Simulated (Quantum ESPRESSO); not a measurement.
# Be2C: band edges against volume, part 2 of 3

How do the gap and the masses of Be2C follow its volume? The cell was relaxed beforehand at this level; its volume lies 0.1 % over that of the starting entry.

Quantum ESPRESSO 7.5; DFT PBE, scalar-relativistic, plane waves, GBRV ultrasoft pseudopotentials.

So far, gap (eV): step 4 (band edges, V/V0 = 1) 1.17; step 6 (cell volume -2.0 %) 1.18; step 8 (cell volume +2.0 %) 1.16.

The database entry behind the starting cell differs from later determinations by our own check (0.1 to 0.3 % short, probably kX units), so it need not match the best structure at ambient conditions.

### Step 10. Band edges, V/V0 = 0.96

Input file bands.in:

```
&control
  verbosity = 'high'
   calculation = 'bands'
   prefix = 'x'
   outdir = './tmp'
   pseudo_dir = './pseudo'
/
&system
  nbnd = 15
   ibrav = 0
   nat = 3
   ntyp = 2
   ecutwfc = 45.0
   ecutrho = 270.0
   occupations = 'smearing'
   smearing = 'gaussian'
   degauss = 0.001
/
&electrons
  diago_full_acc = .true.
  diago_thr_init = 1.0d-9
   conv_thr = 1.0d-10
   mixing_beta = 0.7
   electron_maxstep = 100
/
ATOMIC_SPECIES
 Be      9.0122  Be.upf
 C      12.0110  C.upf
CELL_PARAMETERS angstrom
     0.000000000    2.136338729    2.136338729
     2.136338729    0.000000000    2.136338729
     2.136338729    2.136338729    0.000000000
ATOMIC_POSITIONS crystal
 Be     0.250000000   0.250000000   0.250000000
 Be     0.750000000   0.750000000   0.750000000
 C      0.000000000   0.000000000   0.000000000
K_POINTS crystal
 106
   0.000000000  0.500000000  0.500000000 1
   0.000000000  0.513600355  0.513600355 1
   0.013600355  0.500000000  0.513600355 1
   0.013600355  0.513600355  0.500000000 1
   0.009616903  0.509616903  0.519233806 1
  -0.009616903  0.509616903  0.500000000 1
   0.009616903  0.519233806  0.509616903 1
  -0.009616903  0.500000000  0.509616903 1
      [... 98 more points cut here ...]
```

Started as:

```sh
> OMP_NUM_THREADS=1 mpirun -n 4 pw.x -nk 4 -in bands.in > bands.out
```

What it wrote:

```text
[banner, memory and clock lines left out]
Program PWSCF v.7.5

     Atomic positions and unit cell read from directory:
     ./tmp/x.save/

     Message from routine setup:
     using ibrav=0 with symmetry is DISCOURAGED, use correct ibrav instead

     G-vector sticks info

     bravais-lattice index     =            0
     lattice parameter (alat)  =       5.7093  a.u.
     unit-cell volume          =     131.5943 (a.u.)^3
     number of atoms/cell      =            3
     number of atomic types    =            2
     number of electrons       =        12.00
[...]
-88.7793 -88.7650  -1.0575   3.6364   5.6399   5.6496  11.7560  16.5812
    24.2056  24.2398  26.4298  27.1856  27.2092  31.2478  32.0439

          k = 0.7071 0.0000 0.0192 (   686 PWs)   bands (ev):

   -88.7793 -88.7650  -1.0575   3.6364   5.6399   5.6496  11.7560  16.5812
    24.2056  24.2398  26.4298  27.1856  27.2092  31.2478  32.0439

     [... levels at further points cut ...]
          k = 0.0083-0.0083-0.0083 (   645 PWs)   bands (ev):

   -88.7942 -88.7511  -4.7647  10.5150  10.5342  10.5342  14.7766  14.7766
    14.7873  17.7627  24.0301  24.0301  24.0609  27.5727  27.5727

     XML data file, pseudopotentials, collected wavefunctions
```

Run time: 2.4 s. Hardware: 4 MPI ranks of Arm Neoverse V1, shared host; peak memory 0.16 GiB.

Principal masses from central differences at 0.008 and 0.03 1/Å; none where several bands meet, where no mass tensor could be fitted or where the gap at the point is too small for a parabola; 0.04 and 0.08 1/Å away from Γ, extrapolated to zero step, since the plane-wave count jumps with k. Band extrema:

```tsv
band	point	k1	k2	k3	valleys in the zone	degeneracy	E - E_VBM (eV)	direct gap there (eV)	m1 (m_e)	m2 (m_e)	m3 (m_e)	DOS mass of one valley (m_e)	conductivity mass (m_e)	non-parabolicity (1/eV)
conduction	X	0	0.5	0.5	3	1	1.19	6.075	0.232	0.232	0.698	0.335	0.299	-
valence	Γ	0	0	0	1	3	0	4.23	-	-	-	-	-	-
```

The gap is 1.190 eV, +17 meV against the first member of the series.

### Step 11. Cell, V/V0 = 1.04

The cell differs from the one that the last finished run ended in (a 3.021 → 3.103 Å, b 3.021 → 3.103 Å, c 3.021 → 3.103 Å).

Input file scf.in:

```
&control
   calculation = 'scf'
   prefix = 'x'
   outdir = './tmp'
   pseudo_dir = './pseudo'
   tprnfor = .true.
   tstress = .true.
/
&system
   ibrav = 0
   nat = 3
   ntyp = 2
   ecutwfc = 45.0
   ecutrho = 270.0
   occupations = 'smearing'
   smearing = 'gaussian'
   degauss = 0.001
/
&electrons
   conv_thr = 1.0d-10
   mixing_beta = 0.7
   electron_maxstep = 100
/
ATOMIC_SPECIES
 Be      9.0122  Be.upf
 C      12.0110  C.upf
CELL_PARAMETERS angstrom
     0.000000000    2.194105381    2.194105381
     2.194105381    0.000000000    2.194105381
     2.194105381    2.194105381    0.000000000
ATOMIC_POSITIONS crystal
 Be     0.250000000   0.250000000   0.250000000
 Be     0.750000000   0.750000000   0.750000000
 C      0.000000000   0.000000000   0.000000000
K_POINTS automatic
 8 8 8 0 0 0
```

Started as:

```sh
> OMP_NUM_THREADS=1 mpirun -n 4 pw.x -nk 4 -in scf.in > scf.out
```

What it wrote:

```text
[banner, memory and clock lines left out]
Program PWSCF v.7.5

     Message from routine setup:
     using ibrav=0 with symmetry is DISCOURAGED, use correct ibrav instead

     G-vector sticks info

     bravais-lattice index     =            0
     lattice parameter (alat)  =       5.8637  a.u.
     unit-cell volume          =     142.5604 (a.u.)^3
     number of atoms/cell      =            3
     number of atomic types    =            2
[...]
Total force =     0.000000     Total SCF correction =     0.000000

     Computing stress (Cartesian axis) and pressure

          total   stress  (Ry/bohr**3)                   (kbar)     P=      -73.96
  -0.00050280   0.00000000  -0.00000000          -73.96        0.00       -0.00
   0.00000000  -0.00050280  -0.00000000            0.00      -73.96       -0.00
  -0.00000000  -0.00000000  -0.00050280           -0.00       -0.00      -73.96

     XML data file, charge density, pseudopotentials, collected wavefunctions
[key lines of the parts left out:]
!    total energy              =     -68.03349077 Ry
the Fermi energy is    10.2306 ev
convergence has been achieved in  10 iterations
```

It took 2 s on 4 MPI ranks; peak memory 0.16 GiB.

The pressure is -7.40 GPa.

The run ends at a pressure of -7.40 GPa.

### Step 12. Band edges, V/V0 = 1.04

Input file bands.in:

```
&control
  verbosity = 'high'
   calculation = 'bands'
   prefix = 'x'
   outdir = './tmp'
   pseudo_dir = './pseudo'
/
&system
  nbnd = 15
   ibrav = 0
   nat = 3
   ntyp = 2
   ecutwfc = 45.0
   ecutrho = 270.0
   occupations = 'smearing'
   smearing = 'gaussian'
   degauss = 0.001
/
&electrons
  diago_full_acc = .true.
  diago_thr_init = 1.0d-9
   conv_thr = 1.0d-10
   mixing_beta = 0.7
   electron_maxstep = 100
/
ATOMIC_SPECIES
 Be      9.0122  Be.upf
 C      12.0110  C.upf
CELL_PARAMETERS angstrom
     0.000000000    2.194105381    2.194105381
     2.194105381    0.000000000    2.194105381
     2.194105381    2.194105381    0.000000000
ATOMIC_POSITIONS crystal
 Be     0.250000000   0.250000000   0.250000000
 Be     0.750000000   0.750000000   0.750000000
 C      0.000000000   0.000000000   0.000000000
K_POINTS crystal
 106
   0.000000000  0.500000000  0.500000000 1
   0.000000000  0.513968109  0.513968109 1
   0.013968109  0.500000000  0.513968109 1
   0.013968109  0.513968109  0.500000000 1
   0.009876944  0.509876944  0.519753889 1
  -0.009876944  0.509876944  0.500000000 1
   0.009876944  0.519753889  0.509876944 1
  -0.009876944  0.500000000  0.509876944 1
      [... 98 more points cut here ...]
```

Started as:

```sh
> OMP_NUM_THREADS=1 mpirun -n 4 pw.x -nk 4 -in bands.in > bands.out
```

What it wrote:

```text
[banner, memory and clock lines left out]
Program PWSCF v.7.5

     Atomic positions and unit cell read from directory:
     ./tmp/x.save/

     Message from routine setup:
     using ibrav=0 with symmetry is DISCOURAGED, use correct ibrav instead

     G-vector sticks info

     bravais-lattice index     =            0
     lattice parameter (alat)  =       5.8637  a.u.
     unit-cell volume          =     142.5604 (a.u.)^3
     number of atoms/cell      =            3
     number of atomic types    =            2
     number of electrons       =        12.00
[...]
-89.9390 -89.9288  -1.6385   2.9657   5.0056   5.0144  10.7593  15.0707
    22.3842  22.4179  24.2661  25.2983  25.3270  29.0457  29.7148

          k = 0.7071 0.0000 0.0198 (   736 PWs)   bands (ev):

   -89.9390 -89.9288  -1.6385   2.9657   5.0056   5.0144  10.7593  15.0707
    22.3842  22.4179  24.2661  25.2983  25.3270  29.0457  29.7148

     [... levels at further points cut ...]
          k = 0.0086-0.0086-0.0086 (   725 PWs)   bands (ev):

   -89.9497 -89.9188  -5.1430   9.5538   9.5730   9.5730  13.6586  13.6586
    13.6684  15.9179  22.4404  22.4404  22.4688  25.9643  25.9643

     XML data file, pseudopotentials, collected wavefunctions
```

Run time: 2.6 s. Hardware: 4 MPI ranks; peak memory 0.16 GiB.

Principal masses from central differences at 0.008 and 0.03 1/Å; none where several bands meet, where no mass tensor could be fitted or where the gap at the point is too small for a parabola; 0.04 and 0.08 1/Å away from Γ, extrapolated to zero step, since the plane-wave count jumps with k. Band extrema:

```tsv
band	point	k1	k2	k3	valleys in the zone	degeneracy	E - E_VBM (eV)	direct gap there (eV)	m1 (m_e)	m2 (m_e)	m3 (m_e)	DOS mass of one valley (m_e)	conductivity mass (m_e)	non-parabolicity (1/eV)
conduction	X	0	0.5	0.5	3	1	1.155	5.713	0.233	0.233	0.688	0.334	0.299	-
valence	Γ	0	0	0	1	3	0	4.074	-	-	-	-	-	-
```

The gap is 1.155 eV, -18 meV against the first member of the series.

### Step 13. Cell, V/V0 = 0.94

The cell differs from the one that the last finished run ended in (a 3.103 → 3.000 Å, b 3.103 → 3.000 Å, c 3.103 → 3.000 Å).

Changes to scf.in since step 11:

```diff
@@ -27,5 +27,5 @@
 CELL_PARAMETERS angstrom
-     0.000000000    2.194105381    2.194105381
-     2.194105381    0.000000000    2.194105381
-     2.194105381    2.194105381    0.000000000
+     0.000000000    2.121398808    2.121398808
+     2.121398808    0.000000000    2.121398808
+     2.121398808    2.121398808    0.000000000
 ATOMIC_POSITIONS crystal
```

Started as:

```sh
> OMP_NUM_THREADS=1 mpirun -n 4 pw.x -nk 4 -in scf.in > scf.out
```

What it wrote:

```text
[banner, memory and clock lines left out]
Program PWSCF v.7.5

     Message from routine setup:
     using ibrav=0 with symmetry is DISCOURAGED, use correct ibrav instead

     G-vector sticks info

     bravais-lattice index     =            0
     lattice parameter (alat)  =       5.6694  a.u.
     unit-cell volume          =     128.8527 (a.u.)^3
     number of atoms/cell      =            3
     number of atomic types    =            2
[...]
Total force =     0.000000     Total SCF correction =     0.000000

     Computing stress (Cartesian axis) and pressure

          total   stress  (Ry/bohr**3)                   (kbar)     P=      139.36
   0.00094736  -0.00000000   0.00000000          139.36       -0.00        0.00
  -0.00000000   0.00094736   0.00000000           -0.00      139.36        0.00
   0.00000000   0.00000000   0.00094736            0.00        0.00      139.36

     XML data file, charge density, pseudopotentials, collected wavefunctions
[key lines of the parts left out:]
!    total energy              =     -68.03104016 Ry
the Fermi energy is    10.9774 ev
convergence has been achieved in  10 iterations
```

Wall time 2.1 s (4 MPI ranks); peak memory 0.16 GiB.

The pressure is 13.94 GPa.

The run ends at a pressure of 13.94 GPa.

### Step 14. Band edges, V/V0 = 0.94

Input file bands.in:

```
&control
  verbosity = 'high'
   calculation = 'bands'
   prefix = 'x'
   outdir = './tmp'
   pseudo_dir = './pseudo'
/
&system
  nbnd = 15
   ibrav = 0
   nat = 3
   ntyp = 2
   ecutwfc = 45.0
   ecutrho = 270.0
   occupations = 'smearing'
   smearing = 'gaussian'
   degauss = 0.001
/
&electrons
  diago_full_acc = .true.
  diago_thr_init = 1.0d-9
   conv_thr = 1.0d-10
   mixing_beta = 0.7
   electron_maxstep = 100
/
ATOMIC_SPECIES
 Be      9.0122  Be.upf
 C      12.0110  C.upf
CELL_PARAMETERS angstrom
     0.000000000    2.121398808    2.121398808
     2.121398808    0.000000000    2.121398808
     2.121398808    2.121398808    0.000000000
ATOMIC_POSITIONS crystal
 Be     0.250000000   0.250000000   0.250000000
 Be     0.750000000   0.750000000   0.750000000
 C      0.000000000   0.000000000   0.000000000
K_POINTS crystal
 106
   0.000000000  0.500000000  0.500000000 1
   0.000000000  0.513505244  0.513505244 1
   0.013505244  0.500000000  0.513505244 1
   0.013505244  0.513505244  0.500000000 1
   0.009549650  0.509549650  0.519099300 1
  -0.009549650  0.509549650  0.500000000 1
   0.009549650  0.519099300  0.509549650 1
  -0.009549650  0.500000000  0.509549650 1
      [... 98 more points cut here ...]
```

Started as:

```sh
> OMP_NUM_THREADS=1 mpirun -n 4 pw.x -nk 4 -in bands.in > bands.out
```

What it wrote:

```text
[banner, memory and clock lines left out]
Program PWSCF v.7.5

     Atomic positions and unit cell read from directory:
     ./tmp/x.save/

     Message from routine setup:
     using ibrav=0 with symmetry is DISCOURAGED, use correct ibrav instead

     G-vector sticks info

     bravais-lattice index     =            0
     lattice parameter (alat)  =       5.6694  a.u.
     unit-cell volume          =     128.8527 (a.u.)^3
     number of atoms/cell      =            3
     number of atomic types    =            2
     number of electrons       =        12.00
[...]
-88.4679 -88.4523  -0.8987   3.8223   5.8139   5.8238  12.0285  16.9950
    24.7032  24.7377  27.0215  27.7006  27.7218  31.8482  32.6811

          k = 0.7071 0.0000 0.0191 (   646 PWs)   bands (ev):

   -88.4679 -88.4523  -0.8987   3.8223   5.8139   5.8238  12.0285  16.9950
    24.7032  24.7377  27.0215  27.7006  27.7218  31.8482  32.6811

     [... levels at further points cut ...]
          k = 0.0083-0.0083-0.0083 (   645 PWs)   bands (ev):

   -88.4842 -88.4374  -4.6580  10.7785  10.7977  10.7977  15.0812  15.0812
    15.0921  18.2659  24.4624  24.4624  24.4939  28.0110  28.0110

     XML data file, pseudopotentials, collected wavefunctions
```

Elapsed: 2.5 s, on 4 MPI ranks; peak memory 0.16 GiB; 9.8 s of CPU time.

Principal masses from central differences at 0.008 and 0.03 1/Å; none where several bands meet, where no mass tensor could be fitted or where the gap at the point is too small for a parabola; 0.04 and 0.08 1/Å away from Γ, extrapolated to zero step, since the plane-wave count jumps with k. Band extrema:

```tsv
band	point	k1	k2	k3	valleys in the zone	degeneracy	E - E_VBM (eV)	direct gap there (eV)	m1 (m_e)	m2 (m_e)	m3 (m_e)	DOS mass of one valley (m_e)	conductivity mass (m_e)	non-parabolicity (1/eV)
conduction	X	0	0.5	0.5	3	1	1.2	6.173	0.232	0.232	0.702	0.335	0.299	-
valence	Γ	0	0	0	1	3	0	4.271	-	-	-	-	-	-
```

The gap is 1.200 eV, +26 meV against the first member of the series.

### Step 15. Cell, V/V0 = 1.06

The cell differs from the one that the last finished run ended in (a 3.000 → 3.123 Å, b 3.000 → 3.123 Å, c 3.000 → 3.123 Å).

Changes to scf.in since step 13:

```diff
@@ -27,5 +27,5 @@
 CELL_PARAMETERS angstrom
-     0.000000000    2.121398808    2.121398808
-     2.121398808    0.000000000    2.121398808
-     2.121398808    2.121398808    0.000000000
+     0.000000000    2.208080951    2.208080951
+     2.208080951    0.000000000    2.208080951
+     2.208080951    2.208080951    0.000000000
 ATOMIC_POSITIONS crystal
```

Started as:

```sh
> OMP_NUM_THREADS=1 mpirun -n 4 pw.x -nk 4 -in scf.in > scf.out
```

What it wrote:

```text
[banner, memory and clock lines left out]
Program PWSCF v.7.5

     Message from routine setup:
     using ibrav=0 with symmetry is DISCOURAGED, use correct ibrav instead

     G-vector sticks info

     bravais-lattice index     =            0
     lattice parameter (alat)  =       5.9010  a.u.
     unit-cell volume          =     145.3020 (a.u.)^3
     number of atoms/cell      =            3
     number of atomic types    =            2
[...]
Total force =     0.000000     Total SCF correction =     0.000000

     Computing stress (Cartesian axis) and pressure

          total   stress  (Ry/bohr**3)                   (kbar)     P=     -106.23
  -0.00072215   0.00000000  -0.00000000         -106.23        0.00       -0.00
   0.00000000  -0.00072215   0.00000000            0.00     -106.23        0.00
   0.00000000  -0.00000000  -0.00072215            0.00       -0.00     -106.23

     XML data file, charge density, pseudopotentials, collected wavefunctions
[key lines of the parts left out:]
!    total energy              =     -68.03183757 Ry
the Fermi energy is     9.8293 ev
convergence has been achieved in  10 iterations
```

The job ended after 2 s (4 MPI ranks; peak memory 0.16 GiB; 7.8 s of CPU time).

The pressure is -10.62 GPa.

The run ends at a pressure of -10.62 GPa.

### Step 16. Band edges, V/V0 = 1.06

Input file bands.in:

```
&control
  verbosity = 'high'
   calculation = 'bands'
   prefix = 'x'
   outdir = './tmp'
   pseudo_dir = './pseudo'
/
&system
  nbnd = 15
   ibrav = 0
   nat = 3
   ntyp = 2
   ecutwfc = 45.0
   ecutrho = 270.0
   occupations = 'smearing'
   smearing = 'gaussian'
   degauss = 0.001
/
&electrons
  diago_full_acc = .true.
  diago_thr_init = 1.0d-9
   conv_thr = 1.0d-10
   mixing_beta = 0.7
   electron_maxstep = 100
/
ATOMIC_SPECIES
 Be      9.0122  Be.upf
 C      12.0110  C.upf
CELL_PARAMETERS angstrom
     0.000000000    2.208080951    2.208080951
     2.208080951    0.000000000    2.208080951
     2.208080951    2.208080951    0.000000000
ATOMIC_POSITIONS crystal
 Be     0.250000000   0.250000000   0.250000000
 Be     0.750000000   0.750000000   0.750000000
 C      0.000000000   0.000000000   0.000000000
K_POINTS crystal
 106
   0.000000000  0.500000000  0.500000000 1
   0.000000000  0.514057080  0.514057080 1
   0.014057080  0.500000000  0.514057080 1
   0.014057080  0.514057080  0.500000000 1
   0.009939857  0.509939857  0.519879713 1
  -0.009939857  0.509939857  0.500000000 1
   0.009939857  0.519879713  0.509939857 1
  -0.009939857  0.500000000  0.509939857 1
      [... 98 more points cut here ...]
```

Started as:

```sh
> OMP_NUM_THREADS=1 mpirun -n 4 pw.x -nk 4 -in bands.in > bands.out
```

What it wrote:

```text
[banner, memory and clock lines left out]
Program PWSCF v.7.5

     Atomic positions and unit cell read from directory:
     ./tmp/x.save/

     Message from routine setup:
     using ibrav=0 with symmetry is DISCOURAGED, use correct ibrav instead

     G-vector sticks info

     bravais-lattice index     =            0
     lattice parameter (alat)  =       5.9010  a.u.
     unit-cell volume          =     145.3020 (a.u.)^3
     number of atoms/cell      =            3
     number of atomic types    =            2
     number of electrons       =        12.00
[...]
-90.2095 -90.2000  -1.7715   2.8140   4.8607   4.8694  10.5309  14.7253
    21.9668  22.0004  23.7708  24.8648  24.8942  28.5397  29.1818

          k = 0.7071-0.0000 0.0199 (   740 PWs)   bands (ev):

   -90.2095 -90.2000  -1.7715   2.8140   4.8607   4.8694  10.5309  14.7253
    21.9668  22.0004  23.7708  24.8648  24.8942  28.5397  29.1818

     [... levels at further points cut ...]
          k = 0.0086-0.0086-0.0086 (   725 PWs)   bands (ev):

   -90.2193 -90.1908  -5.2270   9.3345   9.3538   9.3538  13.4017  13.4017
    13.4114  15.4945  22.0744  22.0744  22.1022  25.5946  25.5946

     XML data file, pseudopotentials, collected wavefunctions
```

The job ended after 2.6 s (4 MPI ranks; peak memory 0.16 GiB; 10 s of CPU time).

Principal masses from central differences at 0.008 and 0.03 1/Å; none where several bands meet, where no mass tensor could be fitted or where the gap at the point is too small for a parabola; 0.04 and 0.08 1/Å away from Γ, extrapolated to zero step, since the plane-wave count jumps with k. Band extrema:

```tsv
band	point	k1	k2	k3	valleys in the zone	degeneracy	E - E_VBM (eV)	direct gap there (eV)	m1 (m_e)	m2 (m_e)	m3 (m_e)	DOS mass of one valley (m_e)	conductivity mass (m_e)	non-parabolicity (1/eV)
conduction	X	0	0.5	0.5	3	1	1.146	5.63	0.233	0.233	0.685	0.334	0.299	-
valence	Γ	0	0	0	1	3	0	4.036	-	-	-	-	-	-
```

The gap is 1.146 eV, -27 meV against the first member of the series.

### Step 17. Cell, V/V0 = 0.91

The cell differs from the one that the last finished run ended in (a 3.123 → 2.968 Å, b 3.123 → 2.968 Å, c 3.123 → 2.968 Å).

Changes to scf.in since step 15:

```diff
@@ -27,5 +27,5 @@
 CELL_PARAMETERS angstrom
-     0.000000000    2.208080951    2.208080951
-     2.208080951    0.000000000    2.208080951
-     2.208080951    2.208080951    0.000000000
+     0.000000000    2.098586301    2.098586301
+     2.098586301    0.000000000    2.098586301
+     2.098586301    2.098586301    0.000000000
 ATOMIC_POSITIONS crystal
```

Started as:

```sh
> OMP_NUM_THREADS=1 mpirun -n 4 pw.x -nk 4 -in scf.in > scf.out
```

What it wrote:

```text
[banner, memory and clock lines left out]
Program PWSCF v.7.5

     Message from routine setup:
     using ibrav=0 with symmetry is DISCOURAGED, use correct ibrav instead

     G-vector sticks info

     bravais-lattice index     =            0
     lattice parameter (alat)  =       5.6084  a.u.
     unit-cell volume          =     124.7404 (a.u.)^3
     number of atoms/cell      =            3
     number of atomic types    =            2
[...]
Total force =     0.000000     Total SCF correction =     0.000000

     Computing stress (Cartesian axis) and pressure

          total   stress  (Ry/bohr**3)                   (kbar)     P=      224.87
   0.00152867  -0.00000000  -0.00000000          224.87       -0.00       -0.00
  -0.00000000   0.00152867   0.00000000           -0.00      224.87        0.00
  -0.00000000   0.00000000   0.00152867           -0.00        0.00      224.87

     XML data file, charge density, pseudopotentials, collected wavefunctions
[key lines of the parts left out:]
!    total energy              =     -68.02592748 Ry
the Fermi energy is    11.4280 ev
convergence has been achieved in  10 iterations
```

Elapsed: 2 s, on 4 MPI ranks; peak memory 0.16 GiB.

The pressure is 22.49 GPa.

The run ends at a pressure of 22.49 GPa.

(Continued in part 3 of 3.)

[Launcher and loader lines and one remark on files are left out of these logs.]

[Logs are printed without paths, hosts, clocks, repeated set-up lines and the standing remarks that a program may print on its own settings, such as how far it seeks lower states.]

[Hosts, paths, dates, database ids (printed as entryN), source tags and the programs' standing remarks are cut or masked in the printed files.]
